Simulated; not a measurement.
# HfO2: band edges, effective masses and transport

How do electrons and holes move in HfO2? Find the band edges, their curvature and the transport coefficients against doping.

Program: an electronic-structure code. Level of theory: DFT PBEsol, scalar-relativistic, plane waves, PAW; PAW set soft_1. Results are calculated unless marked as measured.

## (1) Starting point

It takes space group P2_1/c (No. 14, monoclinic). The conventional cell has a = 5.118 Å, b = 5.186 Å, c = 5.284 Å, α = 90.00°, β = 99.35°, γ = 90.00°. Nearest to Hf lie 7 O at 2.03 to 2.25 Å. O has 4 Hf at 2.14 to 2.25 Å nearest. O has 3 Hf at 2.03 to 2.12 Å nearest. Farther neighbours and most contacts between anions are not listed.

Structure file:

```cif
data_structure
_symmetry_space_group_name_H-M 'P 1'
_symmetry_Int_Tables_number 1
_cell_length_a 5.1180
_cell_length_b 5.1857
_cell_length_c 5.2841
_cell_angle_alpha 90.000
_cell_angle_beta 99.352
_cell_angle_gamma 90.000
_cell_volume 138.38
loop_
_atom_site_label
_atom_site_type_symbol
_atom_site_fract_x
_atom_site_fract_y
_atom_site_fract_z
_atom_site_occupancy
Hf1 Hf 0.27550 0.03970 0.20800 1
Hf2 Hf 0.72450 0.53970 0.29200 1
Hf3 Hf 0.72450 0.96030 0.79200 1
Hf4 Hf 0.27550 0.46030 0.70800 1
O5 O 0.44870 0.75810 0.48010 1
O6 O 0.55130 0.25810 0.01990 1
O7 O 0.55130 0.24190 0.51990 1
O8 O 0.44870 0.74190 0.98010 1
O9 O 0.07420 0.33160 0.34670 1
O10 O 0.92580 0.83160 0.15330 1
O11 O 0.92580 0.66840 0.65330 1
O12 O 0.07420 0.16840 0.84670 1
```

## (2) A first look on a coarse mesh

A cheap first run: it tells metal from semiconductor and sets the mesh and the occupations of what follows.

Input file input.yaml:

```yaml
crystal:
  lattice:
    - [5.118, 0.0, 0.0]
    - [0.0, 5.1857, 0.0]
    - [-0.8586630598, 0.0, 5.2138671406]
  atoms:
    - { symbol: Hf, position: [0.2755, 0.0397, 0.208] }
    - { symbol: Hf, position: [0.7245, 0.5397, 0.292] }
    - { symbol: Hf, position: [0.7245, 0.9603, 0.792] }
    - { symbol: Hf, position: [0.2755, 0.4603, 0.708] }
    - { symbol: O, position: [0.4487, 0.7581, 0.4801] }
    - { symbol: O, position: [0.5513, 0.2581, 0.0199] }
    - { symbol: O, position: [0.5513, 0.2419, 0.5199] }
    - { symbol: O, position: [0.4487, 0.7419, 0.9801] }
    - { symbol: O, position: [0.0742, 0.3316, 0.3467] }
    - { symbol: O, position: [0.9258, 0.8316, 0.1533] }
    - { symbol: O, position: [0.9258, 0.6684, 0.6533] }
    - { symbol: O, position: [0.0742, 0.1684, 0.8467] }
kpoints:
  mp_grid: { grid: [4, 4, 4] }
hamiltonian:
  xc: pbesol
  pseudopotentials: { kind: paw, paw: { folder: soft_1 }, xc_functional: pbe }
scf:
  occupations: { method: gaussian, width: 0.1 }
output:
  forces: true
  stress: true
  eigenvalues: true
basis:
  ecutwfc: 600.0
```

Run with:

```bash
dft run input.yaml --threads 4 --pin off --max-ram 16384MiB --backend cpu --events-out ev --progress --plain --runs-dir out
```

Numbers of over 12 decimals in the logs are rounded to 6 here.

Log:

```text
Engine: dft, aarch64-unknown-linux-gnu
Pseudopotentials: kind: paw
Pseudopotential: Hf, paw, valence charge 26, recommended cutoff 420 eV (normal), soft_1/Hf.paw
Pseudopotential: O, paw, valence charge 6, recommended cutoff 420 eV (normal), soft_1/O.paw
Functional definition: PBEsol
  exchange = pbesol_x
  correlation = pbesol_c
Crystal: 12 atoms, lattice volume = 138.378 Å³
Basis set: ecut = 600 eV, 4623 PW (Γ), exchange–correlation on 90×90×90 points (8 copies of the dense FFT grid, shifted against one another)
Bands: 92, of which v1, the nominal top of the filled ones, is band 76 counted from 1 (75 counted from 0)
Symmetry: 4 space group operations
Space group: P21/c (ITA 14), of the structure as read, at distance tolerance 5.2e-5 Å
k-points: 30 of 64
Non-local potential: Hf, projectors of the file, l = 0: 3, l = 1: 2, l = 2: 2, l = 3: 3
Non-local potential: O, projectors of the file, l = 0: 2, l = 1: 2, l = 2: 1
PAW form: soft (Blöchl's): semilocal exchange-correlation on the pseudo side does not see the compensation charge
PAW frozen core: Hf, regenerated for the run's functional, and the local potential with it (the file was generated under x = pbe(κ = 0.804, μ = 0.219515), c = pbe(β = 0.066725))
PAW frozen core: O, regenerated for the run's functional, and the local potential with it (the file was generated under x = pbe(κ = 0.804, μ = 0.219515), c = pbe(β = 0.066725))
PAW one-centre angular grid: Hf, 590 points (default); XC on 64 Gauss nodes
PAW one-centre angular grid: O, 110 points (default); XC on 64 Gauss nodes
Initial density: superposition of atomic densities (chi_scale 0.1, normalization cell, long waves kept (reshape's long-wave potential 0.02 eV rms))
Initial wavefunctions: pseudopotential atomic-orbital guess
Functional: x = pbesol(κ = 0.804, μ = 0.123457), c = pbesol(β = 0.046)
SCF iter   1: F=—  HF=-66907.234487 eV  |F-HF|=—  |Δ(HF+E_count)|=         —  Δρ=9.28e-2  dr2=9.64e0  ethr=3.10e-3  ⟨swp⟩=5.0  Hψ=8825  notcnv=0  defer=6
preconditioner: auto → Resta (q_TF=auto, 2.771 Å⁻¹)  ε∞=4.9  [insulator: Δε(μ)=3.056 eV  Ē_g=19.166 eV  σ=0.100 eV  W_gap=1.00  n_scr=52 (ndim 8)  ℏωp=37.9 eV  f_vac=0.008  D(μ)=0.00/eV (n_scr^D=0)  ε∞_Penn≈4.9]
SCF iter   2: F=—  HF=-66905.027790 eV  |F-HF|=—  |Δ(HF+E_count)|=    2.21e0  Δρ=4.15e-2  dr2=2.22e0  ethr=3.10e-3  ⟨swp⟩=2.9  Hψ=5626  notcnv=0  defer=300
SCF iter   3: F=—  HF=-66904.405894 eV  |F-HF|=—  |Δ(HF+E_count)|=   6.22e-1  Δρ=2.22e-2  dr2=6.79e-1  ethr=1.46e-3  ⟨swp⟩=2.0  Hψ=4311  notcnv=0  defer=300
SCF iter   4: F=—  HF=-66904.244218 eV  |F-HF|=—  |Δ(HF+E_count)|=   1.62e-1  Δρ=8.49e-3  dr2=6.84e-2  ethr=4.47e-4  ⟨swp⟩=2.0  Hψ=4921  notcnv=0  defer=300
SCF iter   5: F=—  HF=-66904.272557 eV  |F-HF|=—  |Δ(HF+E_count)|=   2.83e-2  Δρ=3.45e-3  dr2=2.18e-2  ethr=4.50e-5  ⟨swp⟩=2.1  Hψ=4311  notcnv=0  defer=299
SCF iter   6: F=—  HF=-66904.263220 eV  |F-HF|=—  |Δ(HF+E_count)|=   9.34e-3  Δρ=9.32e-4  dr2=1.17e-3  ethr=1.43e-5  ⟨swp⟩=2.0  Hψ=4741  notcnv=0  defer=179
automatic band count: iteration 6 solves 88 bands in place of 92: the levels show a gap, and the empty bands left out lie too high to hold charge; the band table lists the bands solved (type scf.n_extra_bands for more)
SCF iter   7: F=—  HF=-66904.264789 eV  |F-HF|=—  |Δ(HF+E_count)|=   1.57e-3  Δρ=5.63e-4  dr2=3.60e-4  ethr=7.69e-7  ⟨swp⟩=2.0  Hψ=4879  notcnv=0  defer=179
SCF iter   8: F=—  HF=-66904.264848 eV  |F-HF|=—  |Δ(HF+E_count)|=   5.95e-5  Δρ=1.80e-4  dr2=3.46e-5  ethr=2.37e-7  ⟨swp⟩=2.0  Hψ=4738  notcnv=0  defer=179
SCF iter   9: F=—  HF=-66904.264760 eV  |F-HF|=—  |Δ(HF+E_count)|=   8.78e-5  Δρ=8.14e-5  dr2=8.10e-6  ethr=2.27e-8  ⟨swp⟩=2.0  Hψ=4383  notcnv=0  defer=179
SCF iter  10: F=—  HF=-66904.264761 eV  |F-HF|=—  |Δ(HF+E_count)|=   6.71e-7  Δρ=1.57e-5  dr2=3.64e-7  ethr=5.33e-9  ⟨swp⟩=2.0  Hψ=4095  notcnv=0  defer=179
SCF iter  11: F=-66904.264761 eV  HF=-66904.264761 eV  |F-HF|=1.12e-8  |Δ(HF+E_count)|=   2.19e-7  Δρ=3.64e-6  dr2=1.99e-8  ethr=6.58e-11  ⟨swp⟩=11.2  Hψ=12289  notcnv=0
SCF 1 converged in 11 iterations: F = -66904.264761 eV  dr2 = 1.99e-8
  greatest PAW one-centre occupation: 0.999 electrons in one spin orbital (limit 2), on the Hf atom at site 2 (counted from 0), in its partial waves of l = 3
SCF converged after 11 iterations
Free energy (F): -66904.264761 eV
Harris-Foulkes:  -66904.264761 eV  (|F-HF|=1.12e-8)
Internal energy: -66904.264761 eV  (E = F + TS)
E sigma→0 (E₀):  -66904.264761 eV
Fermi energy:    14.830683 eV
--- Per-component energies (eV) ---
  E_band       = -183.941877
  E_kinetic    = 2967.287142
  E_local      = -29584.607295  (includes V_loc(G=0)·N_el)
  E_nonlocal   = 707.464474
  E_hartree    = 14042.028116
  E_xc         = -1622.433410
  E_vxc        = -1742.608991  (∫ρ·V_xc dr)
  E_paw        = -31573.930083  (= ΣΔE_a)
  E_vpaw       = -615.541272  (= ΣTr[D̂ρ^β])
  E_aug_tail   = 0.001620  (compensation charges beyond the density's cutoff)
  E_ewald      = -21845.361851
  E_core_change = 5.286528  (= ΣΔE_core)
  E_smearing   = -0.000000  (= −TS)
  E_closure    = 0.000000  (closes the sum)
  Σ components = -66904.264761   (vs F -66904.264761, Δ=0.00e0)
--- Forces (eV/Å), atoms counted from 1 ---
  atom   1  Hf     0.20133340     0.05321621     0.05179672
  atom   2  Hf    -0.20133340     0.05321621    -0.05179672
  atom   3  Hf    -0.20133340    -0.05321621    -0.05179672
  atom   4  Hf     0.20133340    -0.05321621     0.05179672
  atom   5  O     -0.07398461    -0.03511308    -0.07465268
  atom   6  O      0.07398461    -0.03511308     0.07465268
  atom   7  O      0.07398461     0.03511308     0.07465268
  atom   8  O     -0.07398461     0.03511308    -0.07465268
  atom   9  O     -0.39248426     0.19242595    -0.09678263
  atom  10  O      0.39248426     0.19242595     0.09678263
  atom  11  O      0.39248426    -0.19242595     0.09678263
  atom  12  O     -0.39248426    -0.19242595    -0.09678263
  max |Σ_I F_I| component: 1.39e-17 eV/Å
--- Stress (GPa, compression-positive) ---
       -1.562790       0.000000       0.041487
        0.000000      -2.162063       0.000000
        0.041486       0.000000      -0.914702
  P = ⅓ Tr σ = -1.5465 GPa (-15.465 kbar)
--- Band table (eV; the first three rows and the last of 30) ---
  k-point 0: bands = [... 72 lower, 12.3099, 12.3275, 12.6674, 12.8071, 17.2826, 17.8690, 18.0474, 18.2646, ... 8 higher]
  k-point 1: bands = [... 72 lower, 12.0233, 12.2527, 12.4864, 12.5929, 17.3805, 17.7397, 17.8691, 18.3053, ... 8 higher]
  k-point 2: bands = [... 72 lower, 12.0173, 12.0173, 12.3335, 12.3335, 17.5498, 17.5498, 17.9954, 17.9954, ... 8 higher]
  k-point 29: bands = [... 72 lower, 11.7913, 11.7913, 12.0857, 12.0857, 17.3482, 17.3482, 18.0544, 18.0544, ... 8 higher]
```

Wall time 14 s (4 threads of Arm Neoverse V1, shared host); peak memory 1 GiB; 56 s of CPU time.

In the SCF lines HF is the Harris–Foulkes energy and dr2 the Hartree energy of the density residual, in eV; the loop may stop once dr2 is under the threshold and the program's other checks hold. Hψ counts applications of the Hamiltonian.

A gap read on the k-mesh alone can miss the band edges.

Numbers from this step:

- free energy: -66904.2648 eV
- pressure: -1.547 GPa
- energy per atom: -5575.3554 eV
- volume per atom: 11.53 Å³/atom
- VBM k: 0, 0, 0
- CBM k: -0.5, 0, 0
- gap on the ground-state mesh: 4.047 eV
- direct gap on the ground-state mesh: 4.143 eV

Force by atom:

```
atom  x (eV/Å)  y (eV/Å)  z (eV/Å)   size
 Hf1     0.201     0.053     0.052  0.215
 Hf2    -0.201     0.053    -0.052  0.215
 Hf3    -0.201    -0.053    -0.052  0.215
 Hf4     0.201    -0.053     0.052  0.215
  O5    -0.074    -0.035    -0.075  0.111
  O6     0.074    -0.035     0.075  0.111
  O7     0.074     0.035     0.075  0.111
  O8    -0.074     0.035    -0.075  0.111
  O9    -0.392     0.192    -0.097  0.448
 O10     0.392     0.192     0.097  0.448
 O11     0.392    -0.192     0.097  0.448
 O12    -0.392    -0.192    -0.097  0.448
```

The cell starts stretched (-1.5 GPa), and the mesh shows a gap of 4.05 eV.

## (3) Relaxation

Gaps and masses hang on the geometry, which is therefore relaxed at this level first.

Changes to input.yaml since step 2:

```diff
@@ -24,3 +24,3 @@
 scf:
-  occupations: { method: gaussian, width: 0.1 }
+  occupations: { method: gaussian, width: 0.02 }
 output:
@@ -31 +31,6 @@
   ecutwfc: 600.0
+relax:
+  adjacent_minimum: "off"
+  f_tol: 0.005
+  max_steps: 80
+  cell: { stress_tol: 0.05 }
```

Log:

```text
[...]
Crystal: 12 atoms, lattice volume = 138.378 Å³
Basis set: ecut = 600 eV, 4623 PW (Γ), exchange–correlation on 90×90×90 points (8 copies of the dense FFT grid, shifted against one another)
Bands: 92, of which v1, the nominal top of the filled ones, is band 76 counted from 1 (75 counted from 0)
Symmetry: 4 space group operations
[...]
k-points: 30 of 64
[...]
SCF iter   1: F=—  HF=-66907.234481 eV  |F-HF|=—  |Δ(HF+E_count)|=         —  Δρ=9.28e-2  dr2=9.63e0  ethr=3.10e-3  ⟨swp⟩=6.0  Hψ=8517  notcnv=0  defer=109
[...]
SCF iter  11: F=-66904.264761 eV  HF=-66904.264761 eV  |F-HF|=1.13e-8  |Δ(HF+E_count)|=   2.12e-7  Δρ=3.61e-6  dr2=1.98e-8  ethr=6.58e-11  ⟨swp⟩=11.2  Hψ=13241  notcnv=0
SCF 1 converged in 11 iterations: F = -66904.264761 eV  dr2 = 1.98e-8
[...]
relax step   1: F+E_penalty+E_count = -66904.26476131 eV  Δ(F+E_penalty+E_count) = +0.000e0 eV  max|allowed force component| = 3.925e-1 eV/Å  Δτ_max = 0.0000 Å  P = -1.547 GPa  Ω = 138.378 Å³  (11 SCF iters, dr2 threshold 1.00e-7 eV, accepted)
Crystal: 12 atoms, lattice volume = 136.976 Å³
Basis set: ecut = 600 eV, 4579 PW (Γ), exchange–correlation on 90×90×90 points (8 copies of the dense FFT grid, shifted against one another)
[...]
iter 1 solved again at ethr=3.68e-5 eV; its pass at ethr=3.10e-3 eV (dr2=5.59e-2 eV) is discarded
[...]
SCF iter   7: F=-66904.280235 eV  HF=-66904.280235 eV  |F-HF|=2.21e-7  |Δ(HF+E_count)|=   2.08e-6  Δρ=2.31e-5  dr2=6.41e-7  ethr=7.89e-10  ⟨swp⟩=6.3  Hψ=12279  notcnv=0
SCF 2 converged in 7 iterations: F = -66904.280235 eV  dr2 = 6.41e-7
[...]
relax step   2: F+E_penalty+E_count = -66904.28023455 eV  Δ(F+E_penalty+E_count) = -1.547e-2 eV  max|allowed force component| = 2.142e-1 eV/Å  Δτ_max = 0.0330 Å  P = +0.177 GPa  Ω = 136.976 Å³  energy of the carried Pulay correction = +1.937e-4 eV  (7 SCF iters, dr2 threshold 1.20e-6 eV, accepted)
Crystal: 12 atoms, lattice volume = 137.234 Å³
[...]
SCF iter   6: F=-66904.299872 eV  HF=-66904.299872 eV  |F-HF|=1.33e-7  |Δ(HF+E_count)|=   7.75e-7  Δρ=1.91e-5  dr2=3.64e-7  ethr=7.89e-10  ⟨swp⟩=6.2  Hψ=12002  notcnv=0
SCF 3 converged in 6 iterations: F = -66904.299872 eV  dr2 = 3.64e-7
[...]
relax step   3: F+E_penalty+E_count = -66904.29987166 eV  Δ(F+E_penalty+E_count) = -1.964e-2 eV  max|allowed force component| = 5.485e-2 eV/Å  Δτ_max = 0.0118 Å  P = +0.036 GPa  Ω = 137.234 Å³  energy of the carried Pulay correction = +1.579e-4 eV  (6 SCF iters, dr2 threshold 1.20e-6 eV, accepted)
[...]
relax step   4: F+E_penalty+E_count = -66904.30105065 eV  Δ(F+E_penalty+E_count) = -1.179e-3 eV  max|allowed force component| = 3.251e-2 eV/Å  Δτ_max = 0.0035 Å  P = +0.003 GPa  Ω = 137.273 Å³  energy of the carried Pulay correction = +1.526e-4 eV  (5 SCF iters, dr2 threshold 1.88e-7 eV, accepted)
[...]
relax step   5: F+E_penalty+E_count = -66904.30186261 eV  Δ(F+E_penalty+E_count) = -8.120e-4 eV  max|allowed force component| = 3.226e-2 eV/Å  Δτ_max = 0.0145 Å  P = -0.158 GPa  Ω = 137.274 Å³  energy of the carried Pulay correction = +1.524e-4 eV  (7 SCF iters, dr2 threshold 6.61e-8 eV, accepted)
[...]
relax step   6: F+E_penalty+E_count = -66904.30233972 eV  Δ(F+E_penalty+E_count) = -4.771e-4 eV  max|allowed force component| = 1.938e-2 eV/Å  Δτ_max = 0.0101 Å  P = +0.072 GPa  Ω = 137.111 Å³  energy of the carried Pulay correction = +1.750e-4 eV  (6 SCF iters, dr2 threshold 1.91e-7 eV, accepted)
[...]
relax step   7: F+E_penalty+E_count = -66904.30244817 eV  Δ(F+E_penalty+E_count) = -1.085e-4 eV  max|allowed force component| = 1.880e-3 eV/Å  Δτ_max = 0.0026 Å  P = +0.002 GPa  Ω = 137.132 Å³  energy of the carried Pulay correction = +1.720e-4 eV  (6 SCF iters, dr2 threshold 2.35e-8 eV, accepted)
[...]
SCF iter   5: F=-66904.302273 eV  HF=-66904.302273 eV  |F-HF|=4.37e-11  |Δ(HF+E_count)|=  1.16e-10  Δρ=2.92e-7  dr2=8.95e-11  ethr=1.00e-12  ⟨swp⟩=4.0  Hψ=9720  notcnv=0
SCF 8 converged in 5 iterations: F = -66904.302273 eV  dr2 = 8.95e-11
relax step   8: F+E_penalty+E_count = -66904.30227336 eV  Δ(F+E_penalty+E_count) = +1.748e-4 eV  max|allowed force component| = 1.887e-3 eV/Å  Δτ_max = 0.0000 Å  P = +0.001 GPa  Ω = 137.132 Å³  stress off target by 7.93e-3 GPa  SCF on the basis re-selected at this cell (its energy is not comparable with the rows above)  (5 SCF iters)
basis re-selected at this cell: Δ(F+E_penalty+E_count) = +1.748e-4 eV, ΔP = -0.000 GPa vs the last step (what re-selecting the basis moved, of the pressure what is left beyond the Pulay correction that the steps carried, after the strain that the cell walked since its last selection, with what the two solves' SCF thresholds leave and, on support functions, any second-order correction that the steps lacked; it is no m [...]
SCF converged after 5 iterations
Free energy (F): -66904.302273 eV
[...]
Internal energy: -66904.302273 eV  (E = F + TS)
E sigma→0 (E₀):  -66904.302273 eV
Fermi energy:    14.979526 eV
[...]
--- Forces (eV/Å), atoms counted from 1 ---
  atom   1  Hf     0.00113128    -0.00012341     0.00050053
  atom   2  Hf    -0.00113128    -0.00012341    -0.00050053
  atom   3  Hf    -0.00113128     0.00012341    -0.00050053
  atom   4  Hf     0.00113128     0.00012341     0.00050053
  atom   5  O      0.00038529    -0.00188743     0.00049765
  atom   6  O     -0.00038529    -0.00188743    -0.00049765
  atom   7  O     -0.00038529     0.00188743    -0.00049765
  atom   8  O      0.00038529     0.00188743     0.00049765
  atom   9  O     -0.00019446     0.00004478    -0.00064040
  atom  10  O      0.00019446     0.00004478     0.00064040
  atom  11  O      0.00019446    -0.00004478     0.00064040
  atom  12  O     -0.00019446    -0.00004478    -0.00064040
  max |Σ_I F_I| component: 8.67e-19 eV/Å
--- Stress (GPa, compression-positive) ---
       -0.002634       0.000000       0.004758
        0.000000       0.000012       0.000000
        0.004758       0.000000       0.005791
  P = ⅓ Tr σ = 0.0011 GPa (0.011 kbar)
--- Band table (eV; the first three rows and the last of 30) ---
  k-point 0: bands = [... 72 lower, 12.4181, 12.4934, 12.8126, 12.9959, 17.4404, 18.0832, 18.1720, 18.4838, ... 12 higher]
  k-point 1: bands = [... 72 lower, 12.1572, 12.4186, 12.6300, 12.7955, 17.5330, 17.8802, 18.0866, 18.5117, ... 12 higher]
  k-point 2: bands = [... 72 lower, 12.1154, 12.1154, 12.5082, 12.5082, 17.6866, 17.6866, 18.2012, 18.2012, ... 12 higher]
  k-point 29: bands = [... 72 lower, 11.9084, 11.9084, 12.2667, 12.2667, 17.5130, 17.5130, 18.2231, 18.2231, ... 12 higher]
--- Relaxed structure (7 steps of the walk, 7 accepted, 1 SCFs on fresh bases) ---
  F+E_penalty+E_count = -66904.30227336 eV   max|allowed force component| = 1.887e-3 eV/Å   (the final SCF, on the basis selected at the relaxed cell)
  cell:  # Å, volume = 137.1322 Å³
    - [5.096571, 0, -0.012721]
    - [0, 5.177427, 0]
    - [-0.868027, 0, 5.199104]
  atoms:
    - { symbol: Hf, position: [0.277153, 0.042967, 0.208156] }
    - { symbol: Hf, position: [0.722847, 0.542967, 0.291844] }
    - { symbol: Hf, position: [0.722847, 0.957033, 0.791844] }
    - { symbol: Hf, position: [0.277153, 0.457033, 0.708156] }
    - { symbol: O, position: [0.447150, 0.758188, 0.480019] }
    - { symbol: O, position: [0.552850, 0.258188, 0.019981] }
    - { symbol: O, position: [0.552850, 0.241812, 0.519981] }
    - { symbol: O, position: [0.447150, 0.741812, 0.980019] }
    - { symbol: O, position: [0.071187, 0.337260, 0.340937] }
    - { symbol: O, position: [0.928813, 0.837260, 0.159063] }
    - { symbol: O, position: [0.928813, 0.662740, 0.659063] }
    - { symbol: O, position: [0.071187, 0.162740, 0.840937] }
```

It took 1.7 min on 4 threads; peak memory 1 GiB.

Step by step:

```
step  energy less that of the first step (eV)  largest force component (eV/Å)  pressure (GPa)  volume (Å³)
   1                                   0.0000                          0.3925           -1.55       138.38
   2                                  -0.0155                          0.2142            0.18       136.98
   3                                  -0.0351                          0.0548            0.04       137.23
   4                                  -0.0363                          0.0325            0.00       137.27
   5                                  -0.0371                          0.0323           -0.16       137.27
   6                                  -0.0376                          0.0194            0.07       137.11
   7                                  -0.0377                          0.0019            0.00       137.13
  8*                                  -0.0375                          0.0019            0.00       137.13
```

Relaxation steps marked * repeat the geometry before them on a plane-wave basis chosen anew for their cell, so energy and pressure can jump there.

The run keeps the 4 symmetry operations that it works with, so distortions that break them were not tested.

```
     cell as run  before  after  change
           a (Å)   5.118  5.097  -0.4 %
           b (Å)   5.186  5.177  -0.2 %
           c (Å)   5.284  5.271  -0.2 %
           β (°)   99.35  99.62  +0.3 %
volume (Å³/atom)   11.53  11.43  -0.9 %
```

The atoms that moved most (Å, as changes of fractional coordinates times the final cell):

```
atom      dx      dy      dz  length
 O10   0.010   0.029   0.030   0.043
 O11   0.010  -0.029   0.030   0.043
 O12  -0.010  -0.029  -0.030   0.043
  O9  -0.010   0.029  -0.030   0.043
 Hf2  -0.008   0.017  -0.001   0.019
 Hf4   0.008  -0.017   0.001   0.019
 Hf1   0.008   0.017   0.001   0.019
 Hf3  -0.008  -0.017  -0.001   0.019
```

This step gave:

| Quantity | Value |
| --- | --- |
| free energy | -66904.3023 eV |
| pressure | 0.001056 GPa |
| energy per atom | -5575.3585 eV |
| volume per atom | 11.43 Å³/atom |
| gap on the ground-state mesh | 3.967 eV |
| direct gap on the ground-state mesh | 4.066 eV |

The relaxation ends with a largest force component of 0.0019 eV/Å and a pressure of 0.00 GPa.

(Part 1 of 4 ends here.)

[Launcher and loader lines and one remark on files are left out of these logs.]

[Logs are printed without paths, hosts, clocks, repeated set-up lines and the standing remarks that a program may print on its own settings, such as how far it seeks lower states.]

[Hosts, paths, dates, database ids (printed as entryN), source tags and the programs' standing remarks are cut or masked in the printed files.]
